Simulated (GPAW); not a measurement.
# BN: what the settings do to the optical spectrum

Settings are changed, step by step, from a base run on BN. The cell comes from an older database entry, whose edges can differ from later determinations, mostly by under a per cent.

Calculated with GPAW 26.7.0; DFT, LDA, plane-wave PAW (GPAW data sets), scalar-relativistic, RPA, optical limit.

Most raw output is cut from this account.

The database entry behind the starting cell differs from later determinations by our own check (about 0.3 % short, minor phase), so it need not match the best structure at ambient conditions.

## Step 1: The starting structure

Symmetry: P6_3/mmc, No. 194, hexagonal system. The conventional cell has a = 2.498 Å, b = 2.498 Å, c = 6.636 Å, α = 90.00°, β = 90.00°, γ = 120.00°. Nearest to N lie 3 B at 1.44 Å. B has 3 N at 1.44 Å nearest. Farther neighbours and most contacts between anions are not listed.

Coordinates:

```cif
data_structure
_symmetry_space_group_name_H-M 'P 1'
_symmetry_Int_Tables_number 1
_cell_length_a 2.4982
_cell_length_b 2.4982
_cell_length_c 6.6357
_cell_angle_alpha 90.000
_cell_angle_beta 90.000
_cell_angle_gamma 120.000
_cell_volume 35.87
loop_
_atom_site_label
_atom_site_type_symbol
_atom_site_fract_x
_atom_site_fract_y
_atom_site_fract_z
_atom_site_occupancy
N1 N 0.66667 0.33333 0.25000 1
N2 N 0.33333 0.66667 0.75000 1
B3 B 0.66667 0.33333 0.75000 1
B4 B 0.33333 0.66667 0.25000 1
```

## Step 2: Bands for the response

At the fixed density, many empty bands are solved on the mesh of the response, since the spectrum sums over them.

This step: DFT, LDA, plane-wave PAW (GPAW data sets), scalar-relativistic, bands at fixed density (GPAW 26.7.0).

File nscf.py:

```python
from ase.dft.bandgap import bandgap
from gpaw import GPAW, FermiDirac

calc = GPAW('gs.gpw').fixed_density(kpts={'size': (15, 15, 5), 'gamma': True}, nbands=43, convergence={'bands': 37},
                                    occupations=FermiDirac(0.001), txt='nscf.txt')
print('gap (eV)', bandgap(calc, output=None)[0])
print('direct gap (eV)', bandgap(calc, direct=True, output=None)[0])
print('top band over the Fermi level (eV)', min(calc.get_eigenvalues(kpt=k)[36] for k in range(len(calc.get_ibz_k_points()))) - calc.get_fermi_level())
calc.write('full.gpw', mode='all')
```

The run is started by

```sh
> OMP_NUM_THREADS=1 python nscf.py
```

Run time: 96 s. Hardware: 1 thread of Arm Neoverse V2, shared host; peak memory 0.24 GiB.

Read-outs, printed or worked out from the files:

```
gap on the k-mesh      : 4.081 eV
direct gap on the mesh : 4.504 eV
```

## Step 3: Dielectric function, RPA

Transitions between filled and empty bands, summed over the zone, give the optical response, so mesh, band count and broadening shape it.

The induced potential is part of this response.

This step: DFT, LDA, plane-wave PAW (GPAW data sets), scalar-relativistic, RPA, optical limit (GPAW 26.7.0).

File df.py:

```python
from gpaw.response.df import DielectricFunction

df = DielectricFunction('full.gpw', frequencies={'type': 'nonlinear', 'domega0': 0.03, 'omega2': 8},
                        ecut=50,
                        eta=0.15,
                        nbands=37,
                        txt='df.txt')
for direction in ['x', 'z']:
    df.get_dielectric_function(xc='RPA', direction=direction, filename=f'df_{direction}.csv')
```

The run is started by

```sh
> OMP_NUM_THREADS=1 python df.py
```

Elapsed: 10 s, on 1 thread; peak memory 0.23 GiB.

Numbers from this step:

| Property | Result |
| --- | --- |
| electronic dielectric constant ε∞, mean over x, y and z (by symmetry where fewer were run) | 4.072 |
| main peak of Im epsilon, first axis | 5.745 eV |
| centre of weight of the strongest loss peak in the window | 7.944 eV |

The Im ε has structure finer than the step of the table below, so its rows give means over 0.5 eV, whole bins alone (the curve runs from 0 to 14.0 eV). Peaks (eV: height): E ∥ x 5.77: 11.1; E ∥ z 4.70: 1.26, 10.03: 6.34.

Values under the direct gap are tails of Lorentzian lines. Im ε against photon energy; means over each step:

```csv
photon energy (eV),E ∥ x,E ∥ z
0.5,0.0120,0.00293
1.0,0.0253,0.00608
1.5,0.0412,0.00976
2.0,0.0625,0.0144
2.5,0.0938,0.0211
3.0,0.146,0.0319
3.5,0.253,0.0543
4.0,0.585,0.132
4.5,2.91,0.783
5.0,6.56,1.13
5.5,9.61,0.971
6.0,7.75,0.790
6.5,4.61,0.565
7.0,2.82,0.507
7.5,2.12,0.418
8.0,1.29,0.443
8.5,1.23,0.592
9.0,0.882,1.46
9.5,0.697,3.50
10.0,0.749,5.29
10.5,0.699,3.15
11.0,0.826,2.54
11.5,0.849,2.20
12.0,0.857,1.50
12.5,1.32,1.23
13.0,3.82,1.07
13.5,6.13,1.25
```

## Step 4: Scissors of 0.4 eV

A scissors shift moves all empty bands up rigidly, as a cheap stand-in for the quasiparticle correction.

Changes to df.py since step 3:

```diff
@@ -6,2 +6,3 @@
                         nbands=37,
+                        eshift=0.4,
                         txt='df.txt')
```

The run is started by

```sh
> OMP_NUM_THREADS=1 python df.py
```

Run time: 10 s. Hardware: 1 thread; peak memory 0.23 GiB.

This step gave:

- electronic dielectric constant ε∞, mean over x, y and z (by symmetry where fewer were run): 3.930
- main peak of Im epsilon, first axis: 6.145 eV
- centre of weight of the strongest loss peak in the window: 8.376 eV

The runs together, line E ∥ x. The Im ε, E ∥ x by photon energy; read off at these points:

```csv
photon energy (eV),base run,scissors of 0.4 eV
0.00,0,0
0.50,0.0120,0.00981
1.00,0.0251,0.0204
1.50,0.0410,0.0329
2.00,0.0621,0.0487
2.50,0.0929,0.0706
3.00,0.144,0.104
3.50,0.246,0.161
4.00,0.538,0.282
4.50,2.92,0.676
5.00,6.72,3.93
5.50,10.0,7.59
5.77,11.1,8.20
6.00,7.27,10.7
6.12,5.93,11.1
6.50,4.98,6.10
7.00,2.83,4.26
7.50,2.21,2.66
8.00,1.24,1.77
8.50,1.20,1.28
9.00,0.842,1.20
9.50,0.683,0.722
10.00,0.771,0.752
10.50,0.651,0.749
11.00,0.847,0.712
11.50,0.903,0.812
12.00,0.844,0.850
12.50,1.21,0.910
13.00,3.88,1.48
13.50,5.84,4.49
```

ε∞ goes from 4.07 to 3.93, the main peak goes from 5.74 to 6.15 eV and the centre of weight of the strongest loss peak goes from 7.94 to 8.38 eV, at about the same cost with the bands' step included (this step alone took 10 s, against 10 s).

The Im ε, E ∥ x (base run) has its highest peak at 5.77 eV. 

## Step 5: Scissors of 0.8 eV

Changes to df.py since step 4:

```diff
@@ -6,3 +6,3 @@
                         nbands=37,
-                        eshift=0.4,
+                        eshift=0.8,
                         txt='df.txt')
```

The run is started by

```sh
> OMP_NUM_THREADS=1 python df.py
```

Elapsed: 11 s, on 1 thread; peak memory 0.23 GiB.

This step gave:

| Item | Value |
| --- | --- |
| electronic dielectric constant ε∞, mean over x, y and z (by symmetry where fewer were run) | 3.803 |
| main peak of Im epsilon, first axis | 6.538 eV |
| centre of weight of the strongest loss peak in the window | 8.807 eV |

The runs together, line E ∥ x. Im ε, E ∥ x against photon energy; read off at these points:

| photon energy (eV) | base run | scissors of 0.8 eV |
| --- | --- | --- |
| 0.00 | 0 | 0 |
| 0.50 | 0.0120 | 0.00815 |
| 1.00 | 0.0251 | 0.0169 |
| 1.50 | 0.0410 | 0.0269 |
| 2.00 | 0.0621 | 0.0392 |
| 2.50 | 0.0929 | 0.0555 |
| 3.00 | 0.144 | 0.0787 |
| 3.50 | 0.246 | 0.115 |
| 4.00 | 0.538 | 0.180 |
| 4.50 | 2.92 | 0.326 |
| 5.00 | 6.72 | 0.888 |
| 5.50 | 10.0 | 4.57 |
| 5.77 | 11.1 | 6.41 |
| 6.00 | 7.27 | 7.73 |
| 6.50 | 4.98 | 11.0 |
| 7.00 | 2.83 | 5.38 |
| 7.50 | 2.21 | 3.61 |
| 8.00 | 1.24 | 2.57 |
| 8.50 | 1.20 | 1.45 |
| 9.00 | 0.842 | 1.38 |
| 9.50 | 0.683 | 1.23 |
| 10.00 | 0.771 | 0.652 |
| 10.50 | 0.651 | 0.776 |
| 11.00 | 0.847 | 0.717 |
| 11.50 | 0.903 | 0.797 |
| 12.00 | 0.844 | 0.791 |
| 12.50 | 1.21 | 0.809 |
| 13.00 | 3.88 | 0.926 |
| 13.50 | 5.84 | 1.89 |

ε∞ goes from 4.07 to 3.80, the main peak goes from 5.74 to 6.54 eV and the centre of weight of the strongest loss peak goes from 7.94 to 8.81 eV, at about the same cost with the bands' step included (this step alone took 11 s, against 10 s).

The Im ε, E ∥ x (base run) has its highest peak at 5.77 eV. 

## Step 6: Scissors of 1.2 eV

The gap is opened by hand; the transitions move up and the static response falls.

Changes to df.py since step 5:

```diff
@@ -6,3 +6,3 @@
                         nbands=37,
-                        eshift=0.8,
+                        eshift=1.2,
                         txt='df.txt')
```

The run is started by

```sh
> OMP_NUM_THREADS=1 python df.py
```

The job ended after 10 s (1 thread; peak memory 0.23 GiB).

Numbers from this step:

| Quantity | Value |
| --- | --- |
| electronic dielectric constant ε∞, mean over x, y and z (by symmetry where fewer were run) | 3.688 |
| main peak of Im epsilon, first axis | 6.939 eV |
| centre of weight of the strongest loss peak in the window | 9.235 eV |

The runs together, line E ∥ x. The Im ε, E ∥ x by photon energy; read off at these points:

| photon energy (eV) | base run | scissors of 1.2 eV |
| --- | --- | --- |
| 0.00 | 0 | 0 |
| 0.50 | 0.0120 | 0.00685 |
| 1.00 | 0.0251 | 0.0141 |
| 1.50 | 0.0410 | 0.0224 |
| 2.00 | 0.0621 | 0.0322 |
| 2.50 | 0.0929 | 0.0447 |
| 3.00 | 0.144 | 0.0617 |
| 3.50 | 0.246 | 0.0867 |
| 4.00 | 0.538 | 0.127 |
| 4.50 | 2.92 | 0.202 |
| 5.00 | 6.72 | 0.381 |
| 5.50 | 10.0 | 1.25 |
| 5.77 | 11.1 | 3.68 |
| 6.00 | 7.27 | 5.08 |
| 6.50 | 4.98 | 7.80 |
| 6.93 | 2.84 | 11.2 |
| 7.00 | 2.83 | 10.9 |
| 7.50 | 2.21 | 5.06 |
| 8.00 | 1.24 | 3.17 |
| 8.50 | 1.20 | 2.63 |
| 9.00 | 0.842 | 1.30 |
| 9.50 | 0.683 | 1.34 |
| 10.00 | 0.771 | 1.19 |
| 10.50 | 0.651 | 0.638 |
| 11.00 | 0.847 | 0.762 |
| 11.50 | 0.903 | 0.687 |
| 12.00 | 0.844 | 0.837 |
| 12.50 | 1.21 | 0.811 |
| 13.00 | 3.88 | 0.812 |
| 13.50 | 5.84 | 0.958 |

ε∞ goes from 4.07 to 3.69, the main peak goes from 5.74 to 6.94 eV and the centre of weight of the strongest loss peak goes from 7.94 to 9.23 eV, at about the same cost with the bands' step included (this step alone took 10 s, against 10 s).

The Im ε, E ∥ x (base run) has its highest peak at 5.77 eV. 

## Step 7: Scissors of 1.6 eV

Changes to df.py since step 6:

```diff
@@ -6,3 +6,3 @@
                         nbands=37,
-                        eshift=1.2,
+                        eshift=1.6,
                         txt='df.txt')
```

The run is started by

```sh
> OMP_NUM_THREADS=1 python df.py
```

Run time: 10 s. Hardware: 1 thread; peak memory 0.23 GiB.

Numbers from this step:

* electronic dielectric constant ε∞, mean over x, y and z (by symmetry where fewer were run): 3.585
* main peak of Im epsilon, first axis: 7.339 eV
* centre of weight of the strongest loss peak in the window: 9.661 eV

The runs together, line E ∥ x. Im ε, E ∥ x against photon energy; read off at these points:

```
photon energy (eV)  base run  scissors of 1.6 eV
              0.00         0                   0
              0.50    0.0120             0.00583
              1.00    0.0251              0.0120
              1.50    0.0410              0.0188
              2.00    0.0621              0.0268
              2.50    0.0929              0.0367
              3.00     0.144              0.0497
              3.50     0.246              0.0677
              4.00     0.538              0.0947
              4.50      2.92               0.139
              5.00      6.72               0.226
              5.50      10.0               0.451
              5.77      11.1               0.816
              6.00      7.27                1.91
              6.50      4.98                5.76
              7.00      2.83                8.60
              7.32      2.64                11.1
              7.50      2.21                9.22
              8.00      1.24                5.18
              8.50      1.20                2.89
              9.00     0.842                2.60
              9.50     0.683                1.26
             10.00     0.771                1.23
             10.50     0.651                1.02
             11.00     0.847               0.645
             11.50     0.903               0.759
             12.00     0.844               0.655
             12.50      1.21               0.850
             13.00      3.88               0.885
             13.50      5.84               0.812
```

ε∞ goes from 4.07 to 3.58, the main peak goes from 5.74 to 7.34 eV and the centre of weight of the strongest loss peak goes from 7.94 to 9.66 eV, at about the same cost with the bands' step included (this step alone took 10 s, against 10 s).

The Im ε, E ∥ x (base run) has its highest peak at 5.77 eV. 

## Step 8: Scissors of 2 eV

Changes to df.py since step 7:

```diff
@@ -6,3 +6,3 @@
                         nbands=37,
-                        eshift=1.6,
+                        eshift=2.0,
                         txt='df.txt')
```

The run is started by

```sh
> OMP_NUM_THREADS=1 python df.py
```

Wall time 10 s (1 thread); peak memory 0.23 GiB.

This step gave:

- electronic dielectric constant ε∞, mean over x, y and z (by symmetry where fewer were run): 3.490
- main peak of Im epsilon, first axis: 7.737 eV
- centre of weight of the strongest loss peak in the window: 10.09 eV

The runs together, line E ∥ x. Im ε, E ∥ x against photon energy; read off at these points:

```csv
photon energy (eV),base run,scissors of 2 eV
0.00,0,0
0.50,0.0120,0.00501
1.00,0.0251,0.0103
1.50,0.0410,0.0160
2.00,0.0621,0.0227
2.50,0.0929,0.0307
3.00,0.144,0.0409
3.50,0.246,0.0544
4.00,0.538,0.0737
4.50,2.92,0.103
5.00,6.72,0.153
5.50,10.0,0.255
5.77,11.1,0.366
6.00,7.27,0.547
6.50,4.98,2.93
7.00,2.83,6.76
7.50,2.21,10.1
7.73,1.37,11.2
8.00,1.24,7.34
8.50,1.20,4.96
9.00,0.842,2.84
9.50,0.683,2.22
10.00,0.771,1.25
10.50,0.651,1.20
11.00,0.847,0.850
11.50,0.903,0.691
12.00,0.844,0.774
12.50,1.21,0.653
13.00,3.88,0.852
13.50,5.84,0.905
```

ε∞ goes from 4.07 to 3.49, the main peak goes from 5.74 to 7.74 eV and the centre of weight of the strongest loss peak goes from 7.94 to 10.1 eV, at about the same cost with the bands' step included (this step alone took 10 s, against 10 s).

The Im ε, E ∥ x (base run) has its highest peak at 5.77 eV. 

## Step 9: Cost and result

Times include the step that made the bands; memory is that of the last step alone.

Times are for 1 thread of Arm Neoverse V2, shared host. The series side by side:

| no. | run | electronic dielectric constant ε∞, mean over x, y and z (by symmetry where fewer were run) | main peak of Im epsilon, first axis (eV) | centre of weight of the strongest loss peak in the window (eV) | time | memory (GiB) |
| --- | --- | --- | --- | --- | --- | --- |
| 1 | dielectric function, RPA | 4.072 | 5.745 | 7.944 | 1.8 min | 0.23 |
| 2 | scissors of 0.4 eV | 3.930 | 6.145 | 8.376 | 1.8 min | 0.23 |
| 3 | scissors of 0.8 eV | 3.803 | 6.538 | 8.807 | 1.8 min | 0.23 |
| 4 | scissors of 1.2 eV | 3.688 | 6.939 | 9.235 | 1.8 min | 0.23 |
| 5 | scissors of 1.6 eV | 3.585 | 7.339 | 9.661 | 1.8 min | 0.23 |
| 6 | scissors of 2 eV | 3.490 | 7.737 | 10.09 | 1.8 min | 0.23 |

## Step 10: Results

```json
{
 "electronic dielectric constant ε∞, mean over x, y and z (by symmetry where fewer were run) (RPA)": "4.07",
 "main peak of Im epsilon, first axis": "5.74 eV",
 "centre of weight of the strongest loss peak in the window, first axis": "7.94 eV"
}
```

In words: ε∞ moves most in “scissors of 2 eV” (-14 %), “scissors of 1.6 eV” (-12 %) and “scissors of 1.2 eV” (-9 %). On the mesh the gap is 4.08 eV and the least direct gap 4.50 eV, so on this mesh the band edges lie at different points. Across the runs of step 9 the electronic dielectric constant ε∞, mean over x, y and z (by symmetry where fewer were run) runs from 3.49 (scissors of 2 eV) to 4.07 (dielectric function, RPA). Excitons and phonon-assisted transitions are missing; LDA gaps are as a rule too small, which pulls the onset down and ε∞ up. The sum runs over mesh points, so small or evenly spaced maxima can still be ripples of the mesh.

[Machine, clock and banner lines and Python warnings are left out of the logs.]

[Logs are printed without paths, hosts, clocks, repeated set-up lines and the standing remarks that a program may print on its own settings, such as how far it seeks lower states.]

[Hosts, paths, dates, database ids (printed as entryN), source tags and the programs' standing remarks are cut or masked in the printed files.]
